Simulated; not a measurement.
# NbPO5 (P4/nmm): the host for defect calculations

Aim: the runs on the perfect crystal NbPO5 (P4/nmm) that a defect calculation needs first.

Calculated with an electronic-structure code; plane-wave PAW DFT, LDA; relaxation of the host's cell and atoms, in the first sound run; inputs show where later runs differ.

## Step 1: Starting point

It takes space group P4/nmm (No. 129, tetragonal). The conventional cell has a = 6.513 Å, b = 6.513 Å, c = 4.213 Å, α = 90.00°, β = 90.00°, γ = 90.00°. Nearest to Nb lie 5 O at 1.78 to 2.02 Å. Nearest to P lie 4 O at 1.54 Å. O has 1 P at 1.54 Å and 1 Nb at 2.02 Å nearest. Nearest to O lie 1 Nb at 1.78 Å. Farther neighbours and most contacts between anions are not listed.

## Step 2: Host cell relaxation

Cell and atoms are relaxed together, until forces and stress fall under their thresholds.

Contents of cell/input.yaml:

```yaml
crystal:
  lattice:
    - [6.513189, 0.0, 0.0]
    - [0.0, 6.513189, 0.0]
    - [0.0, 0.0, 4.213442]
  atoms:
    - { symbol: Nb, position: [0.5, 0.0, 0.223491] }
    - { symbol: Nb, position: [0.0, 0.5, 0.776509] }
    - { symbol: P, position: [0.0, 0.0, 0.5] }
    - { symbol: P, position: [0.5, 0.5, 0.5] }
    - { symbol: O, position: [0.0, 0.806536, 0.710233] }
    - { symbol: O, position: [0.0, 0.193464, 0.710233] }
    - { symbol: O, position: [0.0, 0.5, 0.199646] }
    - { symbol: O, position: [0.5, 0.0, 0.800354] }
    - { symbol: O, position: [0.693464, 0.5, 0.710233] }
    - { symbol: O, position: [0.306536, 0.5, 0.710233] }
    - { symbol: O, position: [0.193464, 0.0, 0.289767] }
    - { symbol: O, position: [0.5, 0.306536, 0.289767] }
    - { symbol: O, position: [0.5, 0.693464, 0.289767] }
    - { symbol: O, position: [0.806536, 0.0, 0.289767] }
basis:
  ecutwfc: 420
  xc_grid: 2
hamiltonian:
  xc: lda
kpoints:
  mp_grid: { grid: [5, 5, 7] }
scf:
  occupations: { method: fixed }
  max_iter: 100
relax:
  f_tol: 0.005
  max_steps: 60
  cell: {}
output:
  forces: true
  stress: true
checkpoint:
  write: "../cell.run"
  compress: false
  write_wavefunctions: false
  write_every: 100000
```

Run with:

```sh
$ dft run input.yaml --threads 4 --pin off --max-ram 7536MiB --backend cpu --events-out ev --progress --plain --runs-dir out
```

Numbers of over 12 decimals in the logs are rounded to 6 here.

Output:

```text
[... repeated set-up lines and file paths are left out, and long positions are rounded to six places ...]
Engine: dft, x86_64-unknown-linux-gnu
Pseudopotentials: kind: paw
Pseudopotential: Nb, paw, valence charge 13, recommended cutoff 420 eV (normal), Nb.paw
Pseudopotential: P, paw, valence charge 5, recommended cutoff 420 eV (normal), P.paw
Pseudopotential: O, paw, valence charge 6, recommended cutoff 420 eV (normal), O.paw
Functional definition: SPW92
  exchange = slater_x
  correlation = pw_c
Crystal: 14 atoms, lattice volume = 178.741 Å³
Basis set: ecut = 420 eV, 3451 PW (Γ), exchange–correlation on 90×90×60 points (8 copies of the dense FFT grid, shifted against one another)
Bands: 62, of which v1, the nominal top of the filled ones, is band 48 counted from 1 (47 counted from 0)
Symmetry: 16 space group operations
Space group: P4/nmm (ITA 129), of the structure as read, at distance tolerance 5.6e-5 Å
k-points: 24 of 175
Non-local potential: Nb, projectors of the file, l = 0: 3, l = 1: 2, l = 2: 2, l = 3: 1
Non-local potential: P, projectors of the file, l = 0: 2, l = 1: 2, l = 2: 2
Non-local potential: O, projectors of the file, l = 0: 2, l = 1: 2, l = 2: 1
PAW form: soft (Blöchl's): semilocal exchange-correlation on the pseudo side does not see the compensation charge
PAW frozen core: Nb, regenerated for the run's functional, and the local potential with it (the file was generated under x = pbe(κ = 0.804, μ = 0.219515), c = pbe(β = 0.066725))
PAW frozen core: P, regenerated for the run's functional, and the local potential with it (the file was generated under x = pbe(κ = 0.804, μ = 0.219515), c = pbe(β = 0.066725))
PAW frozen core: O, regenerated for the run's functional, and the local potential with it (the file was generated under x = pbe(κ = 0.804, μ = 0.219515), c = pbe(β = 0.066725))
PAW one-centre angular grid: Nb, 590 points (default); XC on 64 Gauss nodes
PAW one-centre angular grid: P, 110 points (default); XC on 64 Gauss nodes
PAW one-centre angular grid: O, 110 points (default); XC on 64 Gauss nodes
Initial density: superposition of atomic densities (neutral atoms: chi_scale 0, normalization atom), corrected by the library's trained network
Initial wavefunctions: pseudopotential atomic-orbital guess
Functional: x = slater, c = lda
SCF iter   1: F=—  HF=-15899.632745 eV  |F-HF|=—  |Δ(HF+E_count)|=         —  Δρ=1.73e-2  dr2=5.15e-1  ethr=1.77e-3  ⟨swp⟩=5.0  Hψ=5728  notcnv=0  defer=251
preconditioner: auto → Resta (q_TF=auto, 2.460 Å⁻¹)  ε∞=4.7  [insulator: Δε(μ)=2.865 eV  Ē_g=12.995 eV  n_scr=46 (ndim 8)  ℏωp=24.8 eV  f_vac=0.092  ε∞_Penn≈4.7]
SCF iter   2: F=—  HF=-15899.538435 eV  |F-HF|=—  |Δ(HF+E_count)|=   9.43e-2  Δρ=7.87e-3  dr2=9.81e-2  ethr=5.37e-4  ⟨swp⟩=2.2  Hψ=2496  notcnv=0  defer=280
SCF iter   3: F=—  HF=-15899.520863 eV  |F-HF|=—  |Δ(HF+E_count)|=   1.76e-2  Δρ=2.78e-3  dr2=1.06e-2  ethr=1.02e-4  ⟨swp⟩=3.0  Hψ=2216  notcnv=0  defer=166
automatic band count: iteration 3 solves 57 bands in place of 62: the levels show a gap, and the empty bands left out lie too high to hold charge; the band table lists the bands solved (type scf.n_extra_bands for more)
SCF iter   4: F=—  HF=-15899.518654 eV  |F-HF|=—  |Δ(HF+E_count)|=   2.21e-3  Δρ=1.40e-3  dr2=3.15e-3  ethr=1.10e-5  ⟨swp⟩=2.7  Hψ=2158  notcnv=0  defer=168
SCF iter   5: F=—  HF=-15899.517960 eV  |F-HF|=—  |Δ(HF+E_count)|=   6.94e-4  Δρ=2.89e-4  dr2=1.80e-4  ethr=3.28e-6  ⟨swp⟩=2.1  Hψ=1905  notcnv=0  defer=168
SCF iter   6: F=—  HF=-15899.517980 eV  |F-HF|=—  |Δ(HF+E_count)|=   2.05e-5  Δρ=8.92e-5  dr2=2.22e-5  ethr=1.87e-7  ⟨swp⟩=2.2  Hψ=2034  notcnv=0  defer=147
SCF iter   7: F=—  HF=-15899.517978 eV  |F-HF|=—  |Δ(HF+E_count)|=   2.78e-6  Δρ=4.73e-5  dr2=4.41e-6  ethr=2.32e-8  ⟨swp⟩=2.0  Hψ=2121  notcnv=0  defer=143
SCF iter   8: F=—  HF=-15899.517977 eV  |F-HF|=—  |Δ(HF+E_count)|=   7.35e-7  Δρ=1.05e-5  dr2=2.48e-7  ethr=4.60e-9  ⟨swp⟩=2.1  Hψ=2039  notcnv=0  defer=136
SCF iter   9: F=-15899.517977 eV  HF=-15899.517977 eV  |F-HF|=4.46e-9  |Δ(HF+E_count)|=   9.37e-9  Δρ=2.11e-6  dr2=8.29e-9  ethr=1.04e-10  ⟨swp⟩=5.2  Hψ=5239  notcnv=0
SCF 1 converged in 9 iterations: F = -15899.517977 eV  dr2 = 8.29e-9
  greatest PAW one-centre occupation: 0.997 electrons in one spin orbital (limit 2), on the Nb atom at site 1 (counted from 0), in its partial waves of l = 0
relax step   1: F+E_penalty+E_count = -15899.51797681 eV  Δ(F+E_penalty+E_count) = +0.000e0 eV  max|allowed force component| = 1.021e0 eV/Å  Δτ_max = 0.0000 Å  P = -11.358 GPa  Ω = 178.741 Å³  (9 SCF iters, dr2 threshold 1.00e-7 eV, accepted)
[... the SCF cycles and remarks between the steps are left out from here to the last step ...]
relax step   2: F+E_penalty+E_count = -15900.04148793 eV  Δ(F+E_penalty+E_count) = -5.235e-1 eV  max|allowed force component| = 8.793e-1 eV/Å  Δτ_max = 0.1056 Å  P = +0.760 GPa  Ω = 163.784 Å³  energy of the carried Pulay correction = +8.814e-2 eV  (8 SCF iters, dr2 threshold 1.40e-6 eV, accepted)
relax step   3: F+E_penalty+E_count = -15900.05985658 eV  Δ(F+E_penalty+E_count) = -1.837e-2 eV  max|allowed force component| = 3.190e-1 eV/Å  Δτ_max = 0.0225 Å  P = -0.381 GPa  Ω = 165.478 Å³  energy of the carried Pulay correction = +7.776e-2 eV  (6 SCF iters, dr2 threshold 1.40e-6 eV, accepted)
relax step   4: F+E_penalty+E_count = -15900.07072836 eV  Δ(F+E_penalty+E_count) = -1.087e-2 eV  max|allowed force component| = 2.096e-1 eV/Å  Δτ_max = 0.0086 Å  P = +0.163 GPa  Ω = 164.812 Å³  energy of the carried Pulay correction = +8.183e-2 eV  (6 SCF iters, dr2 threshold 1.40e-6 eV, accepted)
relax step   5: F+E_penalty+E_count = -15900.07761954 eV  Δ(F+E_penalty+E_count) = -6.891e-3 eV  max|allowed force component| = 9.136e-2 eV/Å  Δτ_max = 0.0082 Å  P = +0.306 GPa  Ω = 164.287 Å³  energy of the carried Pulay correction = +8.504e-2 eV  (5 SCF iters, dr2 threshold 1.40e-6 eV, accepted)
relax step   6: F+E_penalty+E_count = -15900.07938152 eV  Δ(F+E_penalty+E_count) = -1.762e-3 eV  max|allowed force component| = 2.146e-2 eV/Å  Δτ_max = 0.0076 Å  P = +0.135 GPa  Ω = 164.198 Å³  energy of the carried Pulay correction = +8.559e-2 eV  (5 SCF iters, dr2 threshold 5.22e-7 eV, accepted)
relax step   7: F+E_penalty+E_count = -15900.07905239 eV  Δ(F+E_penalty+E_count) = +3.291e-4 eV  max|allowed force component| = 6.888e-3 eV/Å  Δτ_max = 0.0012 Å  P = -0.006 GPa  Ω = 164.266 Å³  energy of the carried Pulay correction = +8.517e-2 eV  (5 SCF iters, dr2 threshold 6.91e-8 eV, accepted)
relax step   8: F+E_penalty+E_count = -15900.07901615 eV  Δ(F+E_penalty+E_count) = +3.624e-5 eV  max|allowed force component| = 7.026e-3 eV/Å  Δτ_max = 0.0008 Å  P = +0.007 GPa  Ω = 164.273 Å³  energy of the carried Pulay correction = +8.513e-2 eV  (6 SCF iters, dr2 threshold 2.97e-9 eV, accepted)
relax step   9: F+E_penalty+E_count = -15900.07891941 eV  Δ(F+E_penalty+E_count) = +9.674e-5 eV  max|allowed force component| = 7.697e-4 eV/Å  Δτ_max = 0.0002 Å  P = -0.002 GPa  Ω = 164.290 Å³  energy of the carried Pulay correction = +8.503e-2 eV  (5 SCF iters, dr2 threshold 3.09e-9 eV, accepted)
relax step  10: F+E_penalty+E_count = -15900.02548036 eV  Δ(F+E_penalty+E_count) = +5.344e-2 eV  max|allowed force component| = 2.074e-3 eV/Å  Δτ_max = 0.0000 Å  P = -0.597 GPa  Ω = 164.290 Å³  stress off target by 7.30e-1 GPa  SCF on the basis re-selected at this cell (its energy is not comparable with the rows above)  (8 SCF iters)
relax step  11: F+E_penalty+E_count = -15900.03355369 eV  Δ(F+E_penalty+E_count) = -8.073e-3 eV  max|allowed force component| = 1.195e-1 eV/Å  Δτ_max = 0.0155 Å  P = +0.506 GPa  Ω = 162.898 Å³  energy of the carried Pulay correction = +8.368e-3 eV  (6 SCF iters, dr2 threshold 1.33e-6 eV, rejected (line search))
relax step  12: F+E_penalty+E_count = -15900.03168424 eV  Δ(F+E_penalty+E_count) = -6.204e-3 eV  max|allowed force component| = 3.529e-3 eV/Å  Δτ_max = 0.0081 Å  P = +0.000 GPa  Ω = 163.529 Å³  energy of the carried Pulay correction = +4.598e-3 eV  (9 SCF iters, accepted)
relax step  13: F+E_penalty+E_count = -15900.02754613 eV  Δ(F+E_penalty+E_count) = +4.138e-3 eV  max|allowed force component| = 3.375e-3 eV/Å  Δτ_max = 0.0000 Å  P = -0.028 GPa  Ω = 163.529 Å³  stress off target by 5.64e-2 GPa  SCF on the basis re-selected at this cell (its energy is not comparable with the rows above)  (6 SCF iters)
relax step  14: F+E_penalty+E_count = -15900.02789691 eV  Δ(F+E_penalty+E_count) = -3.508e-4 eV  max|allowed force component| = 2.771e-3 eV/Å  Δτ_max = 0.0008 Å  P = +0.001 GPa  Ω = 163.474 Å³  energy of the carried Pulay correction = +3.366e-4 eV  (6 SCF iters, dr2 threshold 7.95e-9 eV, accepted)
iter 1 solved again at ethr=2.82e-7 eV; its pass at ethr=3.10e-3 eV (dr2=2.71e-4 eV) is discarded
SCF iter   1: F=—  HF=-15900.027286 eV  |F-HF|=—  |Δ(HF+E_count)|=         —  Δρ=8.46e-6  dr2=1.61e-8  ethr=2.82e-7  ⟨swp⟩=4.1  Hψ=9744  notcnv=0  defer=286
eigensolver tolerance schedule: the retry pair's looser diagonalisation over-reported the residual by 16791.16 of it (diagonalisation noise at an unbounded share of the residual, at the tolerance the schedule requests for it); [...]
SCF iter   2: F=—  HF=-15900.027287 eV  |F-HF|=—  |Δ(HF+E_count)|=   1.81e-6  Δρ=4.14e-6  dr2=3.86e-9  ethr=1.68e-11  ⟨swp⟩=4.7  Hψ=3933  notcnv=0  defer=284
SCF iter   3: F=—  HF=-15900.027287 eV  |F-HF|=—  |Δ(HF+E_count)|=   2.21e-9  Δρ=7.82e-7  dr2=3.35e-10  ethr=4.02e-12  ⟨swp⟩=2.0  Hψ=1981  notcnv=0  defer=284
SCF iter   4: F=-15900.027287 eV  HF=-15900.027287 eV  |F-HF|=6.55e-11  |Δ(HF+E_count)|=  3.64e-11  Δρ=2.76e-7  dr2=8.78e-11  ethr=1.00e-12  ⟨swp⟩=5.4  Hψ=5421  notcnv=0
SCF 15 converged in 4 iterations: F = -15900.027287 eV  dr2 = 8.78e-11
relax step  15: F+E_penalty+E_count = -15900.02728739 eV  Δ(F+E_penalty+E_count) = +6.095e-4 eV  max|allowed force component| = 2.737e-3 eV/Å  Δτ_max = 0.0000 Å  P = -0.001 GPa  Ω = 163.474 Å³  stress off target by 1.93e-3 GPa  SCF on the basis re-selected at this cell (its energy is not comparable with the rows above)  (4 SCF iters)
basis re-selected at this cell: Δ(F+E_penalty+E_count) = +6.095e-4 eV, ΔP = -0.001 GPa vs the last step (what re-selecting the basis moved, of the pressure what is left beyond the Pulay correction that the steps carried, after the strain that the cell walked [...]
SCF converged after 4 iterations
Free energy (F): -15900.027287 eV
Harris-Foulkes:  -15900.027287 eV  (|F-HF|=6.55e-11)
Internal energy: -15900.027287 eV  (E = F + TS)
E sigma→0 (E₀):  -15900.027287 eV
Fermi energy:    5.821100 eV
--- Per-component energies (eV) ---
  E_band       = -585.784764
  E_kinetic    = 2705.929323
  E_local      = -6331.778262  (includes V_loc(G=0)·N_el)
  E_nonlocal   = 802.434691
  E_hartree    = 2164.156790
  E_xc         = -1197.958726
  E_vxc        = -1481.615354  (∫ρ·V_xc dr)
  E_paw        = -8484.016899  (= ΣΔE_a)
  E_vpaw       = -609.094032  (= ΣTr[D̂ρ^β])
  E_aug_tail   = 0.025220  (compensation charges beyond the density's cutoff)
  E_ewald      = -5560.874730
  E_core_change = 2.055307  (= ΣΔE_core)
  E_smearing   = -0.000000  (= −TS)
  E_closure    = -0.000000  (closes the sum)
  Σ components = -15900.027287   (vs F -15900.027287, Δ=0.00e0)
--- Forces (eV/Å), atoms counted from 1 ---
  atom   1  Nb     0.00000000     0.00000000     0.00273722
  atom   2  Nb     0.00000000     0.00000000    -0.00273722
  atom   3  P     -0.00000000     0.00000000     0.00000000
  atom   4  P     -0.00000000     0.00000000     0.00000000
  atom   5  O      0.00000000     0.00053319    -0.00062932
  atom   6  O     -0.00000000    -0.00053319    -0.00062932
  atom   7  O      0.00000000     0.00000000     0.00212140
  atom   8  O      0.00000000     0.00000000    -0.00212140
  atom   9  O     -0.00053319     0.00000000    -0.00062932
  atom  10  O      0.00053319    -0.00000000    -0.00062932
  atom  11  O     -0.00053319     0.00000000     0.00062932
  atom  12  O      0.00000000     0.00053319     0.00062932
  atom  13  O     -0.00000000    -0.00053319     0.00062932
  atom  14  O      0.00053319    -0.00000000     0.00062932
  max |Σ_I F_I| component: 8.67e-18 eV/Å
--- Stress (GPa, compression-positive) ---
       -0.001935       0.000000       0.000000
        0.000000      -0.001935       0.000000
        0.000000       0.000000       0.001678
  P = ⅓ Tr σ = -0.0007 GPa (-0.007 kbar)
--- Relaxed structure (12 steps of the walk, 11 accepted, 3 SCFs on fresh bases) ---
  F+E_penalty+E_count = -15900.02728739 eV   max|allowed force component| = 2.737e-3 eV/Å   (the final SCF, on the basis selected at the relaxed cell)
  cell:  # Å, volume = 163.4738 Å³
    - [6.404250, 0, 0.0]
    - [0, 6.404250, 0.0]
    - [0.0, 0.0, 3.985764]
  atoms:
    - { symbol: Nb, position: [0.5, -1.024785189615085e-19, 0.220595] }
    - { symbol: Nb, position: [0, 0.5, 0.779405] }
    - { symbol: P, position: [0, -1.024785189615084e-19, 0.5] }
    - { symbol: P, position: [0.5, 0.5, 0.5] }
    - { symbol: O, position: [0, 0.805081, 0.720029] }
    - { symbol: O, position: [0, 0.194919, 0.720029] }
    - { symbol: O, position: [0, 0.5, 0.225471] }
    - { symbol: O, position: [0.5, -1.0247851896150849e-19, 0.774529] }
    - { symbol: O, position: [0.694919, 0.5, 0.720029] }
    - { symbol: O, position: [0.305081, 0.5, 0.720029] }
    - { symbol: O, position: [0.194919, -1.0247851896150848e-19, 0.279971] }
    - { symbol: O, position: [0.5, 0.305081, 0.279971] }
    - { symbol: O, position: [0.5, 0.694919, 0.279971] }
    - { symbol: O, position: [0.805081, -1.0247851896150838e-19, 0.279971] }
```

The job ended after 59 s (4 threads of Intel Xeon Platinum 8259CL at 2.50GHz (Skylake/Cascade Lake), shared host; peak memory 0.72 GiB).

The steps of the relaxation:

| step | energy less that of the first step (eV) | largest force component (eV/Å) | pressure (GPa) | volume (Å³) |
| --- | --- | --- | --- | --- |
| 1 | 0.0000 | 1.0209 | -11.36 | 178.74 |
| 2 | -0.5235 | 0.8793 | 0.76 | 163.78 |
| 3 | -0.5419 | 0.3190 | -0.38 | 165.48 |
| 4 | -0.5528 | 0.2096 | 0.16 | 164.81 |
| 5 | -0.5596 | 0.0914 | 0.31 | 164.29 |
| 6 | -0.5614 | 0.0215 | 0.14 | 164.20 |
| 7 | -0.5611 | 0.0069 | -0.01 | 164.27 |
| 8 | -0.5610 | 0.0070 | 0.01 | 164.27 |
| 9 | -0.5609 | 0.0008 | 0.00 | 164.29 |
| 10 | -0.5075 | 0.0021 | -0.60 | 164.29 |
| 11 | -0.5156 | 0.1195 | 0.51 | 162.90 |
| 12 | -0.5137 | 0.0035 | 0.00 | 163.53 |
| 13 | -0.5096 | 0.0034 | -0.03 | 163.53 |
| 14 | -0.5099 | 0.0028 | 0.00 | 163.47 |
| 15* | -0.5093 | 0.0027 | 0.00 | 163.47 |

Relaxation steps marked * repeat the geometry before them on a plane-wave basis chosen anew for their cell, so energy and pressure can jump there. The log counts 3 steps on a newly chosen plane-wave basis, not all of them marked here; energy and pressure can jump at such steps. Relaxation step 11 was tried and not accepted.

Forces are held to the 16 operations that the run works with; a distortion that breaks them can't arise in this run.

| conventional cell, symmetrised | before | after | change |
| --- | --- | --- | --- |
| a (Å) | 6.513 | 6.404 | -1.7 % |
| b (Å) | 6.513 | 6.404 | -1.7 % |
| c (Å) | 4.213 | 3.986 | -5.4 % |
| volume (Å³/atom) | 12.77 | 11.68 | -8.5 % |

The atoms that moved most (Å, as changes of fractional coordinates times the final cell):

| atom | dx | dy | dz | length |
| --- | --- | --- | --- | --- |
| O7 | 0.000 | 0.000 | 0.103 | 0.103 |
| O8 | 0.000 | 0.000 | -0.103 | 0.103 |
| O14 | -0.009 | 0.000 | -0.039 | 0.040 |
| O5 | 0.000 | -0.009 | 0.039 | 0.040 |
| O9 | 0.009 | 0.000 | 0.039 | 0.040 |
| O13 | 0.000 | 0.009 | -0.039 | 0.040 |
| O12 | 0.000 | -0.009 | -0.039 | 0.040 |
| O6 | 0.000 | 0.009 | 0.039 | 0.040 |

This step gave:

* pressure: -7.31e-4 GPa

The relaxation ends with a largest force component of 0.0027 eV/Å and a pressure of 0.00 GPa.

## Step 3: Primitive cell on a dense mesh

A dense mesh gives the host's converged energy, against which the supercell's sampling is tested.

This step: plane-wave PAW DFT, LDA; single point of the host's primitive cell on a dense mesh.

Contents of dense/input.yaml:

```yaml
crystal:
  lattice:
    - [6.4042496388, 0.0, 0.0]
    - [0.0, 6.4042496388, 0.0]
    - [0.0, 0.0, 3.9857638769]
  atoms:
    - { symbol: Nb, position: [0.5, 0.0, 0.2205951124] }
    - { symbol: Nb, position: [0.0, 0.5, 0.7794048876] }
    - { symbol: P, position: [0.0, 0.0, 0.5] }
    - { symbol: P, position: [0.5, 0.5, 0.5] }
    - { symbol: O, position: [0.0, 0.8050814939, 0.7200293641] }
    - { symbol: O, position: [0.0, 0.1949185061, 0.7200293641] }
    - { symbol: O, position: [0.0, 0.5, 0.2254705498] }
    - { symbol: O, position: [0.5, 0.0, 0.7745294502] }
    - { symbol: O, position: [0.6949185061, 0.5, 0.7200293641] }
    - { symbol: O, position: [0.3050814939, 0.5, 0.7200293641] }
    - { symbol: O, position: [0.1949185061, 0.0, 0.2799706359] }
    - { symbol: O, position: [0.5, 0.3050814939, 0.2799706359] }
    - { symbol: O, position: [0.5, 0.6949185061, 0.2799706359] }
    - { symbol: O, position: [0.8050814939, 0.0, 0.2799706359] }
basis:
  ecutwfc: 420
  xc_grid: 2
hamiltonian:
  xc: lda
kpoints:
  mp_grid: { grid: [5, 5, 7] }
scf:
  occupations: { method: fermi_dirac, width: 0.01 }
  max_iter: 80
```

Output:

```text
[...]
Crystal: 14 atoms, lattice volume = 163.474 Å³
Basis set: ecut = 420 eV, 3209 PW (Γ), exchange–correlation on 90×90×54 points (8 copies of the dense FFT grid, shifted against one another)
Bands: 62, of which v1, the nominal top of the filled ones, is band 48 counted from 1 (47 counted from 0)
Symmetry: 16 space group operations
[...]
k-points: 24 of 175
[...]
SCF iter   1: F=—  HF=-15900.129960 eV  |F-HF|=—  |Δ(HF+E_count)|=         —  Δρ=1.69e-2  dr2=4.24e-1  ethr=1.77e-3  ⟨swp⟩=7.2  Hψ=7195  notcnv=0  defer=44
[...]
SCF iter   8: F=-15900.027287 eV  HF=-15900.027287 eV  |F-HF|=3.26e-8  |Δ(HF+E_count)|=   2.88e-7  Δρ=6.79e-6  dr2=7.91e-8  ethr=1.70e-10  ⟨swp⟩=2.0  Hψ=4277  notcnv=0
SCF 1 converged in 8 iterations: F = -15900.027287 eV  dr2 = 7.91e-8
[...]
SCF converged after 8 iterations
Free energy (F): -15900.027287 eV
[...]
Internal energy: -15900.027287 eV  (E = F + TS)
E sigma→0 (E₀):  -15900.027287 eV
Fermi energy:    7.475243 eV
[...]
```

Run time: 3.9 s. Hardware: 4 threads; peak memory 0.67 GiB; 14 s of CPU time.

(Continued in part 2 of 3.)

[Logs are printed without paths, hosts, clocks, repeated set-up lines and the standing remarks that a program may print on its own settings, such as how far it seeks lower states.]

[Hosts, paths, dates, database ids (printed as entryN), source tags and the programs' standing remarks are cut or masked in the printed files.]

[Runs of the host that timed out are not shown.]

[For some hosts the program warned that the k-mesh of the response run may be too coarse for force constants and the static dielectric constant; such warnings are not always shown.]
